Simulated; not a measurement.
# H_C (+1) in a 60-atom cell of MgB2C2 (Pnnm), part 2 of 2

How does the lattice of MgB2C2 (Pnnm) respond to H_C at charge +1, and which states lie at the filling edge? The model is a cell of 60 host atoms with 1 C taken out and 1 H put in.

Plane-wave PAW DFT, PBEsol; relaxation and single points of a defect supercell at fixed charge in a uniform background.

So far. Step 2 (Geometry, PBEsol): Among the atoms that came to bonding distance: B28–H34 1.25 Å (from 1.57).

## (3) Single point on the relaxed structure

Level of this step: plane-wave PAW DFT, PBEsol; single point of a charged defect supercell on the structure relaxed with PBEsol; PAW set soft_1.

This run also reports how far each state near the gap is spread.

The input, qp1.point/input.yaml:

```yaml
crystal:
  checkpoint: "../qp1.relax_smeared.run"
  host: checkpoint
total_charge: 1
basis:
  ecutwfc: 420
  xc_grid: 2
hamiltonian:
  xc: pbesol
  pseudopotentials: { kind: paw, paw: { folder: soft_1 }, xc_functional: pbe }
kpoints:
  mp_grid: { grid: [1, 1, 1] }
scf:
  occupations: { method: fermi_dirac, width: 0.01 }
  max_iter: 80
output:
  forces: true
  eigenvalues: true
  charged_corrections:
    epsilon: [10.49, 6.47, 9.36]
    static_epsilon: [15.97, 10.3, 13.23]
    defect_position: [0.502565, 0.718251, 0.5]
  eigenstates: { localisation: true }
  populations: true
  band_densities: [{ bands: [v1, v1] }, { bands: [c1, c1] }]
  write_density: true
  write_potential: true
  volumetric_format: npy
  elf: true
checkpoint:
  read: "../qp1.relax_smeared.run"
  write: "../qp1.point.run"
  compress: false
  write_wavefunctions: false
  write_every: 100000
```

Run with:

```bash
$ dft run input.yaml --threads 4 --pin off --max-ram 7536MiB --backend cpu --events-out ev --progress --plain --runs-dir out
```

Numbers of over 12 decimals in the logs are rounded to 6 here.

The program printed:

```text
[...]
crystal.checkpoint: the structure is that of <dir>, a `relax` run, at its step 15: its result, under pbesol at a charge of 1 e; 60 atoms read, 0 with a starting moment; crystal.structure_sha256 for this input is
[...]
Crystal: 60 atoms, lattice volume = 549.435 Å³
Basis set: ecut = 420 eV, 10723 PW (Γ), exchange–correlation on 120×120×120 points (8 copies of the dense FFT grid, shifted against one another)
Bands: 202, of which v1, the nominal top of the filled ones, is band 142 counted from 1 (141 counted from 0)
Symmetry: 1 space group operations
[...]
k-points: 1
[...]
SCF iter   1: F=—  HF=-32313.187537 eV  |F-HF|=—  |Δ(HF+E_count)|=         —  Δρ=2.42e-6  dr2=2.93e-8  ethr=3.26e-11  ⟨swp⟩=4.0  Hψ=487  notcnv=0
[...]
SCF iter   2: F=-32313.187537 eV  HF=-32313.187537 eV  |F-HF|=1.20e-10  |Δ(HF+E_count)|=  9.31e-10  Δρ=1.41e-6  dr2=9.27e-9  ethr=1.03e-11  ⟨swp⟩=7.0  Hψ=939  notcnv=0
SCF 1 converged in 2 iterations: F = -32313.187537 eV  dr2 = 9.27e-9
[...]
SCF converged after 2 iterations
Free energy (F): -32313.187537 eV
[...]
Internal energy: -32313.187537 eV  (E = F + TS)
E sigma→0 (E₀):  -32313.187537 eV
Fermi energy:    8.471373 eV
[...]
--- Forces (eV/Å), atoms counted from 1 ---
  atom   1  Mg     0.00036309    -0.00030514     0.00011437
  atom   2  Mg    -0.00060776    -0.00039828    -0.00001085
  [... 19 atoms left out ...]
  atom  22  Mg    -0.00053343    -0.00154331     0.00010414
  [... 1 atom left out ...]
  atom  24  Mg    -0.00017765     0.00034996     0.00149768
  [... 3 atoms left out ...]
  atom  28  B     -0.00180488    -0.00075309     0.00036637
  atom  29  B      0.00006419     0.00076372    -0.00188005
  [... 4 atoms left out ...]
  atom  34  H     -0.00066813     0.00043453    -0.00016089
  [... 4 atoms left out ...]
  atom  39  C      0.00037378    -0.00144850     0.00077502
  [... 4 atoms left out ...]
  atom  44  Mg     0.00010260     0.00050281    -0.00142175
  [... 4 atoms left out ...]
  atom  49  B      0.00062884     0.00044507     0.00005161
  [... 9 atoms left out ...]
  atom  59  C      0.00001183    -0.00134664    -0.00069033
  atom  60  C      0.00111057    -0.00153708     0.00142651
  max |Σ_I F_I| component: 1.05e-4 eV/Å
[...]
F Makov-Payne    = n/a  (the rows are of the electrons' constant alone; dft place-levels tells what screens the charge)
[...]
--- Band table (eV) ---
[...]
--- Löwdin populations: 60 sites ---
  site symbol       q [e]
     0     Mg      8.3149
     1     Mg      8.3178
  [... 19 atoms left out ...]
    21     Mg      8.3424
  [... 1 atom left out ...]
    23     Mg      8.3536
  [... 3 atoms left out ...]
    27      B      3.3937
    28      B      3.1551
  [... 4 atoms left out ...]
    33      H      1.0344
  [... 4 atoms left out ...]
    38      C      4.5917
  [... 4 atoms left out ...]
    43     Mg      8.3536
  [... 4 atoms left out ...]
    48      B      3.1550
  [... 9 atoms left out ...]
    58      C      4.5917
    59      C      4.5743
  spilling = 0.005160 (of n_electrons = 284.000000)
--- Band densities, each state counted as filled ---
  window                                       electrons  max residual (eV)  cut levels
  bands: [v1, v1]                               2.000000             2.1e-9           0
  bands: [c1, c1]                               2.000000             1.6e-5           0
```

It took 2.2 s on 4 threads of Arm Neoverse V2, shared host; peak memory 0.65 GiB; 7.2 s of CPU time.

States next to the filling edge at the first k-point, on the run's own zero (eigenstates.tsv). The participation number counts the atoms that a state is spread over, of 60; bands count from 0.

```
spin  band  energy (eV)  occupation  participation  largest share on  share
both   136        6.849        2.00           22.4               C35   0.12
both   137        6.882        2.00           24.5               C16   0.07
both   138        6.930        2.00           26.4               C13   0.07
both   139        7.532        2.00           23.3               C36   0.05
both   140        7.533        2.00           35.5               B29   0.06
both   141        7.610        2.00           41.1               B29   0.05
both   142        9.333        0.00           30.7               B49   0.06
both   143        9.365        0.00           24.2               B27   0.11
both   144        9.583        0.00           29.1                B9   0.13
both   145        9.990        0.00           29.9               B29   0.07
both   146       10.398        0.00           25.9               B29   0.08
```

Under PBEsol at the zone centre alone, the highest filled state is spread over 41 of 60 atoms, and the lowest empty one, 1.72 eV above it, is spread over 31 of 60 atoms.

Valence electrons by atom (Löwdin), nearest atoms first, with the excess over far atoms of the same element, which can also hold differences between inequivalent host sites (the log counts sites from 0):

```
atom  distance from the centre (Å)  electrons  excess
 H34                          1.55      1.034       -
 B28                          1.61      3.394   0.247
 B49                          1.79      3.155   0.008
 B29                          1.79      3.155   0.008
Mg44                          2.31      8.354   0.039
Mg24                          2.32      8.354   0.039
Mg22                          2.38      8.342   0.028
 C59                          2.69      4.592  -0.010
```

Smooth density of the highest filled band in the ab plane at fractional z = 0.500, through the centre, with atoms of Mg and B and C and H within 0.45 Å of it.

Ten steps, logarithmic in the rise over the least value, from '0' (-0.09 × 1e-2 Å⁻³) to '9' (9.91 × 1e-2 Å⁻³), each cell a mean:
```
443455531110112124533455
654333321232211113545677
754322123444211212336788
853211234555311221114789
841111245665422332111368
874222345666422564211136
986422345565422465311236
675422334555422455311234
343222233444322454311123
111112222222212332211111
211112221111112332211110
222113421222222221122110
221114533454433221122112
221113546776543221111112
332112335788753211111133
542111223689853211111245
643111211368742111111257
742111111126874211111147
642211112236886422111125
886532111224565432222236
677652111122333322222234
455553211111111122221112
122256531112211123321111
222357641111212124421233
```
Columns run along a (8.5 Å), rows up along b (8.5 Å). Atoms in or near the plane, at fractional coordinates: Mg at (0.01, 0.50), Mg at (0.50, 0.00), B at (0.31, 0.43), B at (0.80, 0.92), B at (0.19, 0.07), B at (0.70, 0.59), C at (0.00, 0.22), H at (0.67, 0.75), C at (0.50, 0.28), C at (0.00, 0.78).

Smooth density of the lowest empty band in the ab plane at fractional z = 0.500, through the centre, with atoms of Mg and B and C and H within 0.45 Å of it.

Ten steps, logarithmic in the rise over the least value, from '_' (-0.26 × 1e-4 Å⁻³) to '@' (9.25 × 1e-4 Å⁻³), each cell a mean:
```
--::::::::::::::::::::--==::::::::::==++--::::::
::::::::::::::::::::::::____::::::::==##++::::::
::::::::::::::::::::::::::::::::::::--++++::::::
--::::::::::::::::::::::::::::::::::::::::::::==
##::::::::::::::----::::::::::::::::::::::::==%%
%%==::::::::::::::--------::::::::::::::::::--##
==::::::::::::::::::::::::::::::::::::::::::::--
::::::::::::::::::::::::::::::::::::::::::::::::
::::::::::::::::::::::::::::::--++==::::::::::::
::::::::::::::::::::::::::::::--##%%==::::::::--
##--::::::::::::::::::----::::::==**==::::::++##
%%##::::::::::::::::::----::::::::::::::::::++%%
%%%%--::::::--++--::::::----::::::::::::::::--##
**++--::::::--****::::::::--::::::::::::::::::--
::::::::::::::====::::::::::::::::::::::::::::::
::::::::::::::::::::::==--::::::::::::::::::::::
::::::::::::::::::::==@@%%--::::::::::::::::::::
**--::::::::::::::::--%%@@==::::::::::::::::::==
##**::::::::::::::::::--==::::::::::::::::::::--
====::::::::::::::::::::::::::::::::::::::::::::
::::::--++::::::::::::::::::::::::::::::::::::::
::::::**@@##::::::::::::::::::::::::::::::::::::
::::::++@@@@--::::::--..::::::::::::::::::::::--
--::::::==++::::::::--------::::::::::::::::::--
```
Columns run along a (8.5 Å), rows up along b (8.5 Å). Atoms in or near the plane, at fractional coordinates: Mg at (0.01, 0.50), Mg at (0.50, 0.00), B at (0.31, 0.43), B at (0.80, 0.92), B at (0.19, 0.07), B at (0.70, 0.59), C at (0.00, 0.22), H at (0.67, 0.75), C at (0.50, 0.28), C at (0.00, 0.78).

ELF in the ab plane at fractional z = 0.500, through the centre, with atoms of Mg and B and C and H within 0.45 Å of it. It is the smooth field of the valence electrons, not physical close to the nuclei.

Ten even steps from '_' (0.01) to '@' (0.99), each cell a mean:
```
--::::::------::..__..::::--....====..__::++++==
**==::....::....______..::::__..--==..__::**####
##**==..______________________..::--..__==%%%%##
++##++::____________......::++++--::::--**@@%%++
..++**==..______....::::::==%%@@%%++::--**%%##..
..==**==..______::--==--::==%%@@@@@@==..--**##--
++****==..______::==++++----##@@@@@@##....==****
****==::________..==****++==++##%%@@##--__..==++
----::__________..--++****++++--::--==--..____..
____________......::--++******--____..==::____..
::..____..::::--::::----==++**++::__..==--__::--
..::....::----::--==--------==++==--------__..::
..::....--==..__::++++++----::------::::..____::
::::..__--==..__..**####**==::........__________
________::==::..--%%%%####**==..____________....
++--..__..::----**@@%%**++****--________..::==++
****==::____..--**%%##::..++**==..______::==****
--****++::____..==####--..==**++::______--++**--
__==####==..____::++****++****==..______--++**::
--**@@%%**--..____::==******==::________::++**++
##%%@@##--::--::______..----::__________..--++**
##%%%%==____----..__......__________........--++
++****--____--==::__::--::..____..::::::::::::--
::--==--..::====::__::....::__..::------------::
```
Columns run along a (8.5 Å), rows up along b (8.5 Å). Atoms in or near the plane, at fractional coordinates: Mg at (0.01, 0.50), Mg at (0.50, 0.00), B at (0.31, 0.43), B at (0.80, 0.92), B at (0.19, 0.07), B at (0.70, 0.59), C at (0.00, 0.22), H at (0.67, 0.75), C at (0.50, 0.28), C at (0.00, 0.78).

From the caveats of place-levels on the PBEsol run of this state at the zone centre alone, each cut to its opening words:

- charge +1: it parts from the run at its places by a charge that spreads by about 3.4 Å along one vector (1.3 Å or more is wide), by its potential at epsilon [10.49, 6.47, [...]
- charge +1: its only k-point is the zone centre, where a defect's energies can be off by tenths of an eV or more
- charge +1: its alignment with the host at atomic sites is doubtful: the mean over the far sites moves by -0.1074 eV from their farther parts to their nearer, more than [...]
- charge +1: the far atoms show a dipole or second moment of the defect's charge, for which the correction takes or leaves out 0.193 eV: further moments aren't read, and [...]
- charge +1: its displacements don't fall off away from the defect: farther atoms stand 0.03 Å off the host's places

## (4) What came out

```
charge                                                                 : +1
total moment                                                           : none, the run has no spin polarisation
energy gained in the first finished relaxation of this state as set up : 3.10 eV, from the randomly displaced start
largest displacement from the ideal sites                              : 1.54 Å
neighbours of H34                                                      : B 1.25, Mg 2.03, B 2.18, C 2.38, C 2.38, B 2.61, B 2.61 Å
move of H34 off its site                                               : 1.54 Å
highest filled state at the first k-point                              : spread over 41 of 60 atoms
lowest empty state at the first k-point                                : 1.72 eV above it, spread over 31 of 60 atoms
```

**Reading.** At charge +1 the cell relaxes by 3.10 eV from its start (a figure that depends in part on that start) in its first finished relaxation; after the last one (PBEsol) atoms stand up to 1.54 Å from the ideal sites; at the first k-point the highest filled state is spread over 41 of 60 atoms and the lowest empty one lies 1.72 eV above it. place-levels (PBEsol) holds charge +1 at 0 μB. The energy fell by 3.097 eV from the randomly displaced start; against the sites as typed, H34 ends farthest off, by 1.54 Å, once the mean shift is taken out. H34 ends 1.55 Å from where it was put, so the defect's name tells the start alone. Against a neutral run at the same places, place-levels reads the difference in charge as wide (3.44 Å where it is widest against the cell, wide from 1.34 Å); the carrier so read can be that of either run. Keep in mind: sampling at the zone centre alone can move energies of charged and open-shell states by tenths of an eV or more in cells of this size; the images are only 8.3 Å apart; PBEsol makes the gap too small and tends to spread out bound carriers.

[Logs are printed without paths, hosts, clocks, repeated set-up lines and the standing remarks that a program may print on its own settings, such as how far it seeks lower states.]

[Hosts, paths, dates, database ids (printed as entryN), source tags and the programs' standing remarks are cut or masked in the printed files.]

[A defect's name tells the site on which it was built; relaxed atoms can leave that site.]

[For some hosts the program warned that the k-mesh of the response run may be too coarse for force constants and the static dielectric constant; such warnings are not shown here.]
